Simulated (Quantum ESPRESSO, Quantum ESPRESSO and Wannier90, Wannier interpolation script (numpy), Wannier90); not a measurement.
## Turning the moments of FeNi

Aim: see how the Hall vector of FeNi follows the direction of the moments.

Calculated with Quantum ESPRESSO and Wannier90; PBE, plane waves, spinors with spin–orbit coupling; Wannier interpolation.

This is a report of a sequence of runs, with most program output left out.

## (1) Set-up

Symmetry: P4/mmm, No. 123, tetragonal system. Conventional cell: a = 2.533 Å, b = 2.533 Å, c = 3.582 Å, α = 90.00°, β = 90.00°, γ = 90.00°. Fe has 8 Ni at 2.53 Å and 4 Fe at 2.53 Å nearest. Nearest to Ni lie 8 Fe at 2.53 Å and 4 Ni at 2.53 Å. Farther neighbours are not listed.

The cell is taken from the Crystallography Open Database. 

## (2) The state with spin–orbit coupling, Quantum ESPRESSO

Anomalous and spin Hall currents need spin–orbit coupling here, so the states are spinors from the start. The run fixes the density and the energy scale for the windows of the Wannier step. With the coupling on, the direction of the moments lowers the symmetry and decides which components may be finite.

Starting order: parallel moments, majority spin along (0.00, 0.00, 1.00).

scf.in reads:

```
&control
  calculation = 'scf', prefix = 'w', outdir = './tmp', pseudo_dir = './pseudo'
/
&system
  ibrav = 0, nat = 2, ntyp = 2
  ecutwfc = 83
  occupations = 'smearing', smearing = 'fd', degauss = 0.003675
  nbnd = 55
  noncolin = .true., lspinorb = .true.
  starting_magnetization(1) = 0.262, angle1(1) = 0.0000, angle2(1) = 0.0000
  starting_magnetization(2) = 0.083, angle1(2) = 0.0000, angle2(2) = 0.0000
/
&electrons
  conv_thr = 1e-09, mixing_beta = 0.4, mixing_mode = 'plain', electron_maxstep = 100
/
CELL_PARAMETERS angstrom
 2.53300000 0.00000000 0.00000000
 0.00000000 2.53300000 0.00000000
 0.00000000 0.00000000 3.58200000
ATOMIC_SPECIES
 Fe 1.0 Fe.upf
 Ni 1.0 Ni.upf
ATOMIC_POSITIONS crystal
 Fe 0.00000000 0.00000000 0.00000000
 Ni 0.50000000 0.50000000 0.50000000
K_POINTS automatic
 8 8 6 0 0 0
```

On the command line:

```bash
> OMP_NUM_THREADS=1 mpirun -n 4 pw.x -nk 4 -in scf.in > scf.out
```

Run time: 39 s. Hardware: 4 MPI ranks of Intel Xeon 6975P-C (Granite Rapids), shared host; 2.6 min of CPU time.

This step gave:

```
Fermi energy           : 18.01 eV
magnetization          : 0, 0, 3.4 μB
absolute magnetization : 3.71 μB
```

The run ends ferromagnetic, in the typed pattern.

## (3) States on the Wannier mesh

This interface needs every point of a uniform mesh, without symmetry, and many empty states for the outer window.

nscf.in reads:

```
&control
  calculation = 'nscf', prefix = 'w', outdir = './tmp', pseudo_dir = './pseudo', verbosity = 'low'
/
&system
  ibrav = 0, nat = 2, ntyp = 2
  ecutwfc = 83
  occupations = 'smearing', smearing = 'fd', degauss = 0.003675
  nbnd = 90
  noncolin = .true., lspinorb = .true.
  starting_magnetization(1) = 0.262, angle1(1) = 0.0000, angle2(1) = 0.0000
  starting_magnetization(2) = 0.083, angle1(2) = 0.0000, angle2(2) = 0.0000
  nosym = .true., noinv = .true.
/
&electrons
  conv_thr = 1e-09, mixing_beta = 0.4, mixing_mode = 'plain', electron_maxstep = 100, diago_full_acc = .true.
/
CELL_PARAMETERS angstrom
 2.53300000 0.00000000 0.00000000
 0.00000000 2.53300000 0.00000000
 0.00000000 0.00000000 3.58200000
ATOMIC_SPECIES
 Fe 1.0 Fe.upf
 Ni 1.0 Ni.upf
ATOMIC_POSITIONS crystal
 Fe 0.00000000 0.00000000 0.00000000
 Ni 0.50000000 0.50000000 0.50000000
K_POINTS crystal
100
 0.0000000000 0.0000000000 0.0000000000 0.01000000
 0.0000000000 0.0000000000 0.2500000000 0.01000000
 0.0000000000 0.0000000000 0.5000000000 0.01000000
 ... (the rest of the uniform mesh)
```

On the command line:

```bash
> OMP_NUM_THREADS=1 mpirun -n 4 pw.x -nk 4 -in nscf.in > nscf.out
```

Run time: 61 s. Hardware: 4 MPI ranks.

## (4) The interface to Wannier90

Overlaps between neighbouring points give spreads and the position operator; the spin matrices serve the spin current.

pw2wan.in reads:

```
&inputpp
  outdir = './tmp', prefix = 'w', seedname = 'w'
  write_mmn = .true., write_amn = .true., write_spn = .true., spn_formatted = .true.
/
```

On the command line:

```bash
> OMP_NUM_THREADS=1 mpirun -n 4 pw2wannier90.x -in pw2wan.in > pw2wannier90.out
```

Elapsed: 17 s, on 4 MPI ranks; 67 s of CPU time.

## (5) Wannier90

The subspace is chosen for smoothness across the zone with the frozen states kept; with no localisation steps the functions are the projections of the trial orbitals on that subspace.

w.win reads:

```
num_wann = 36
num_bands = 74
exclude_bands = 1-16
dis_win_max = 69.99
dis_froz_max = 21.01
dis_num_iter = 100
dis_conv_tol = 1e-7
dis_mix_ratio = 0.8
num_iter = 0
conv_tol = 1e-6
conv_window = 4
num_print_cycles = 50
guiding_centres = true
spinors = true
spn_formatted = true
write_u_matrices = true
begin projections
f=0.000000,0.000000,0.000000:s;p;d
f=0.500000,0.500000,0.500000:s;p;d
end projections
begin unit_cell_cart
ang
 2.53300000 0.00000000 0.00000000
 0.00000000 2.53300000 0.00000000
 0.00000000 0.00000000 3.58200000
end unit_cell_cart
begin atoms_frac
Fe 0.00000000 0.00000000 0.00000000
Ni 0.50000000 0.50000000 0.50000000
end atoms_frac
mp_grid = 5 5 4
begin kpoints
 0.0000000000 0.0000000000 0.0000000000
 0.0000000000 0.0000000000 0.2500000000
 0.0000000000 0.0000000000 0.5000000000
 ... (the rest of the uniform mesh)
end kpoints
```

On the command line:

```bash
> OMP_NUM_THREADS=1 mpirun -n 4 wannier90.x w > wannier90.out
```

Read from the output:

| Property | Result |
| --- | --- |
| gauge-invariant spread | 18.64 Å² |
| diagonal spread | 1.18e-5 Å² |
| off-diagonal spread | 15.67 Å² |
| total spread | 34.30 Å² |

Interpolated by postw90 (geninterp) along a path through the zone, the model misses the run's bands near the Fermi energy by 19 meV r.m.s. (236 meV at most).

## (6) Sums over the zone

The Berry curvature peaks sharply where spin–orbit coupling splits states near the Fermi energy, so the sum is repeated on finer meshes, and a temperature smooths the occupation step.

A script takes Wannier90's subspace and gauge as they are, with no iterations of its own, and reads the exact spin matrices. Pairs of states closer than 0.02 eV are damped in the spin and orbital sums (the key broadening serves the optics alone). Meshes are rounded to multiples of the Wannier mesh, and the results are averaged over the point group, which imposes its zeros and equalities. Vectors are given as (σ_yz, σ_zx, σ_xy). The axis is that of the majority spin, which the programs print as a positive magnetization (up less down electrons); the magnetic moment of electrons points against their spin, so papers that count along it give the other sign.

berry.in reads:

```
seed = w
model = wannier90
reduce_mesh = true
fermi_energy = 18.00524
temperature = 200
threads = 4
electrons = 18
moments = -0.000 0.000 2.785  -0.000 0.000 0.711
meshes = 35 35 28  80 80 64  120 120 96
outer_window = 9.05 69.99
frozen_window = 9.05 21.01
broadening = 0.1
plane = -0.0 -0.5 -0.5  0 1 0  0 0 1
plane_points = 61
node_window = 0.2
node_mesh = 14
```

On the command line:

```bash
> python berry.py berry.in
```

Run time: 2.7 min. Hardware: 4 threads; peak memory 0.45 GiB; 10 min of CPU time.

Counting electrons on the dense mesh moves the Fermi energy by +63 meV from the typed one; the mesh and smearing of the self-consistent run and the miss of the model all enter. All sums of the script use the moved value.

The model follows the run's bands within 1.5 eV of the Fermi energy to 19 meV r.m.s. and 236 meV at worst, inside the 50 and 400 meV that were set as limits.

On the meshes from coarse to fine the Hall conductivity along the spin axis at 200 K reads -186, -155 and -154 S/cm. The last step changes it by under 1 %.

On the meshes from coarse to fine the spin Hall component z:xy at 200 K reads 121, 114 and 116 (hbar/e) S/cm. The last step changes it by about 2 %, so at the Fermi energy the sum has settled for this model.

T = 200 K, mesh [120, 120, 96]. Anomalous Hall conductivity, xy against shift of the Fermi energy, zero at the neutral filling:

shift of the Fermi energy (eV), anomalous Hall conductivity, xy (S/cm) and a bar from the least value:
```
    -1.50        -74 #########################
    -1.35        619 ##############################
    -1.20       -462 ######################
    -1.05      -3337 
    -0.95      -2735 #####
    -0.80      -1688 #############
    -0.65       -751 ####################
    -0.50       -790 ###################
    -0.35       -509 #####################
    -0.20       -274 #######################
    -0.05       -181 ########################
     0.00       -154 ########################
     0.05       -122 ########################
     0.20        -94 #########################
     0.35        -35 #########################
     0.50        203 ###########################
     0.65        263 ###########################
     0.80        500 #############################
     0.95       -102 #########################
     1.05        -88 #########################
     1.20        505 #############################
     1.35       -124 ########################
     1.50         44 ##########################
```

T = 200 K, mesh [120, 120, 96]. Table of spin Hall conductivity, z:xy by shift of the Fermi energy, zero at the neutral filling:

| shift of the Fermi energy (eV) | spin Hall conductivity, z:xy ((hbar/e) S/cm) |
| --- | --- |
| -1.50 | -362 |
| -1.40 | 81.6 |
| -1.30 | 375 |
| -1.20 | 523 |
| -1.10 | 1065 |
| -1.00 | 803 |
| -0.90 | 502 |
| -0.80 | 604 |
| -0.65 | 382 |
| -0.55 | 205 |
| -0.45 | 164 |
| -0.35 | 162 |
| -0.25 | 146 |
| -0.15 | 136 |
| -0.05 | 121 |
| 0.00 | 116 |
| 0.05 | 111 |
| 0.15 | 97.7 |
| 0.25 | 85.8 |
| 0.35 | 76.2 |
| 0.45 | 93.9 |
| 0.55 | 187 |
| 0.65 | 248 |
| 0.80 | 369 |
| 0.90 | 232 |
| 1.00 | -76.5 |
| 1.10 | 198 |
| 1.20 | 275 |
| 1.30 | 109 |
| 1.40 | -72.2 |
| 1.50 | 69.3 |

## (7) The state with spin–orbit coupling, Quantum ESPRESSO

The moments are set along another axis, and the chain is run anew.

Starting order: parallel moments, majority spin along (1.00, 0.00, 0.00).

Changes to scf.in since step 2:

```diff
@@ -9,4 +9,4 @@
   noncolin = .true., lspinorb = .true.
-  starting_magnetization(1) = 0.262, angle1(1) = 0.0000, angle2(1) = 0.0000
-  starting_magnetization(2) = 0.083, angle1(2) = 0.0000, angle2(2) = 0.0000
+  starting_magnetization(1) = 0.262, angle1(1) = 90.0000, angle2(1) = 0.0000
+  starting_magnetization(2) = 0.083, angle1(2) = 90.0000, angle2(2) = 0.0000
 /
```

On the command line:

```bash
> OMP_NUM_THREADS=1 mpirun -n 4 pw.x -nk 4 -in scf.in > scf.out
```

The job ended after 57 s (4 MPI ranks; 3.8 min of CPU time).

Read from the output:

```
Fermi energy           : 18.01 eV
magnetization          : 3.4, 0, 0 μB
absolute magnetization : 3.71 μB
```

The run ends ferromagnetic, in the typed pattern.

## (8) Wannier90

Wannier90 is run for this member, with no localisation steps.

Changes to w.win since step 5:

```diff
@@ -3,3 +3,3 @@
 exclude_bands = 1-16
-dis_win_max = 69.99
+dis_win_max = 69.92
 dis_froz_max = 21.01
```

On the command line:

```bash
> OMP_NUM_THREADS=1 mpirun -n 4 wannier90.x w > wannier90.out
```

This step gave:

| Property | Result |
| --- | --- |
| gauge-invariant spread | 18.65 Å² |
| diagonal spread | 7.52e-6 Å² |
| off-diagonal spread | 15.68 Å² |
| total spread | 34.32 Å² |

Interpolated by postw90 (geninterp) along a path through the zone, the model misses the run's bands near the Fermi energy by 19 meV r.m.s. (247 meV at most).

## (9) Sums over the zone

The same sums are made on Wannier90's model.

berry.in reads:

```
seed = w
model = wannier90
reduce_mesh = true
fermi_energy = 18.00554
temperature = 200
threads = 4
electrons = 18
moments = 2.784 -0.000 0.000  0.711 -0.000 0.000
meshes = 30 30 24  65 65 52  95 95 76
outer_window = 9.05 69.92
frozen_window = 9.05 21.01
broadening = 0.1
plane = -0.0 -0.5 -0.5  0 1 0  0 0 1
plane_points = 61
node_window = 0.2
node_mesh = 14
```

On the command line:

```bash
> python berry.py berry.in
```

Run time: 2 min. Hardware: 4 threads; peak memory 0.45 GiB; 7.2 min of CPU time.

Counting electrons on the dense mesh moves the Fermi energy by +63 meV from the typed one; the mesh and smearing of the self-consistent run and the miss of the model all enter. All sums of the script use the moved value.

The model follows the run's bands within 1.5 eV of the Fermi energy to 19 meV r.m.s. and 247 meV at worst, inside the 50 and 400 meV that were set as limits.

On the meshes from coarse to fine the Hall conductivity along the spin axis at 200 K reads -231, -230 and -263 S/cm. The last step changes it by about 12 %, so the sum is not converged.

On the meshes from coarse to fine the spin Hall component x:yz at 200 K reads 36, 64 and 60 (hbar/e) S/cm. The last step changes it by about 8 %.

T = 200 K, mesh [95, 95, 76]. The anomalous Hall conductivity, yz by shift of the Fermi energy, zero at the neutral filling:

shift of the Fermi energy (eV), anomalous Hall conductivity, yz (S/cm) and a bar from the least value:
```
    -1.50        805 ##############################
    -1.35         14 ##################
    -1.20       -851 ######
    -1.05       -835 ######
    -0.95      -1235 
    -0.80       -133 ################
    -0.65       -287 ##############
    -0.50        -27 ##################
    -0.35       -378 #############
    -0.20       -301 ##############
    -0.05       -287 ##############
     0.00       -263 ##############
     0.05       -233 ###############
     0.20       -140 ################
     0.35       -256 ##############
     0.50       -771 #######
     0.65       -336 #############
     0.80       -429 ############
     0.95       -213 ###############
     1.05         54 ###################
     1.20        380 ########################
     1.35         93 ####################
     1.50        388 ########################
```

T = 200 K, mesh [95, 95, 76]. The spin Hall conductivity, x:yz by shift of the Fermi energy, zero at the neutral filling:

| shift of the Fermi energy (eV) | spin Hall conductivity, x:yz ((hbar/e) S/cm) |
| --- | --- |
| -1.50 | 147 |
| -1.35 | 170 |
| -1.20 | 577 |
| -1.05 | 1006 |
| -0.95 | 922 |
| -0.80 | 943 |
| -0.65 | 544 |
| -0.50 | 362 |
| -0.35 | 214 |
| -0.20 | 104 |
| -0.05 | 65.4 |
| 0.00 | 59.8 |
| 0.05 | 57 |
| 0.20 | 45.9 |
| 0.35 | 34.7 |
| 0.50 | -198 |
| 0.65 | 11.3 |
| 0.80 | -28 |
| 0.95 | -69.3 |
| 1.05 | 61 |
| 1.20 | 222 |
| 1.35 | 111 |
| 1.50 | 262 |

## (10) Trends

| run | Hall conductivity along the spin axis (S/cm) | miss along the path near the Fermi energy, r.m.s. (eV) | Hall vector (S/cm) |
| --- | --- | --- | --- |
| spin along (0.00, 0.00, 1.00) | -154 | 0.0191 | (0, 0, -154) |
| spin along (1.00, 0.00, 0.00) | -263 | 0.0187 | (-263, 0, 0) |

## (11) Results

```yaml
hall_conductivity_along_the_spin_axis_spin_along_0p00_0p00_1p00: -154 S/cm
hall_conductivity_along_the_spin_axis_spin_along_1p00_0p00_0p00: -263 S/cm, in doubt
```

**Reading.** The part along the spin axis is -154 and -263 S/cm for the axes in turn, a spread of 41 % of the largest, against a last mesh step of up to 33 S/cm. In doubt for spin along (0.00, 0.00, 1.00): the spin Hall value (on the coarsest mesh the averaging over the point group removed a part that isn't small against it). In doubt for spin along (1.00, 0.00, 0.00): the Hall value (not converged in the mesh) and the spin Hall value (on the coarsest mesh the averaging over the point group removed a part that isn't small against it). The free energy is lowest for spin along (0.00, 0.00, 1.00), by 0.11 meV a cell; on these meshes that difference is a rough guide at best. Only the intrinsic part is computed; wherever there are carriers, scattering adds side-jump and skew parts of either sign. The typed magnetic state was kept; it was not shown to be the lowest, and a real sample may order otherwise.

[Logs and program files are shortened in this print: banners, set-up blocks, solver, clock and traceback lines can be left out without a mark of their own.]

[Logs are printed without paths, hosts, clocks, repeated set-up lines and the standing remarks that a program may print on its own settings, such as how far it seeks lower states.]

[Hosts, paths, dates, database ids (printed as entryN), source tags and the programs' standing remarks are cut or masked in the printed files.]

[Where a cell is said to come from a database of computed structures, the database is the Materials Project.]

[Lattice constants of own cells that a recipe calls measured were typed without a cited source.]

[This study's Quantum ESPRESSO runs used version 7.5.]
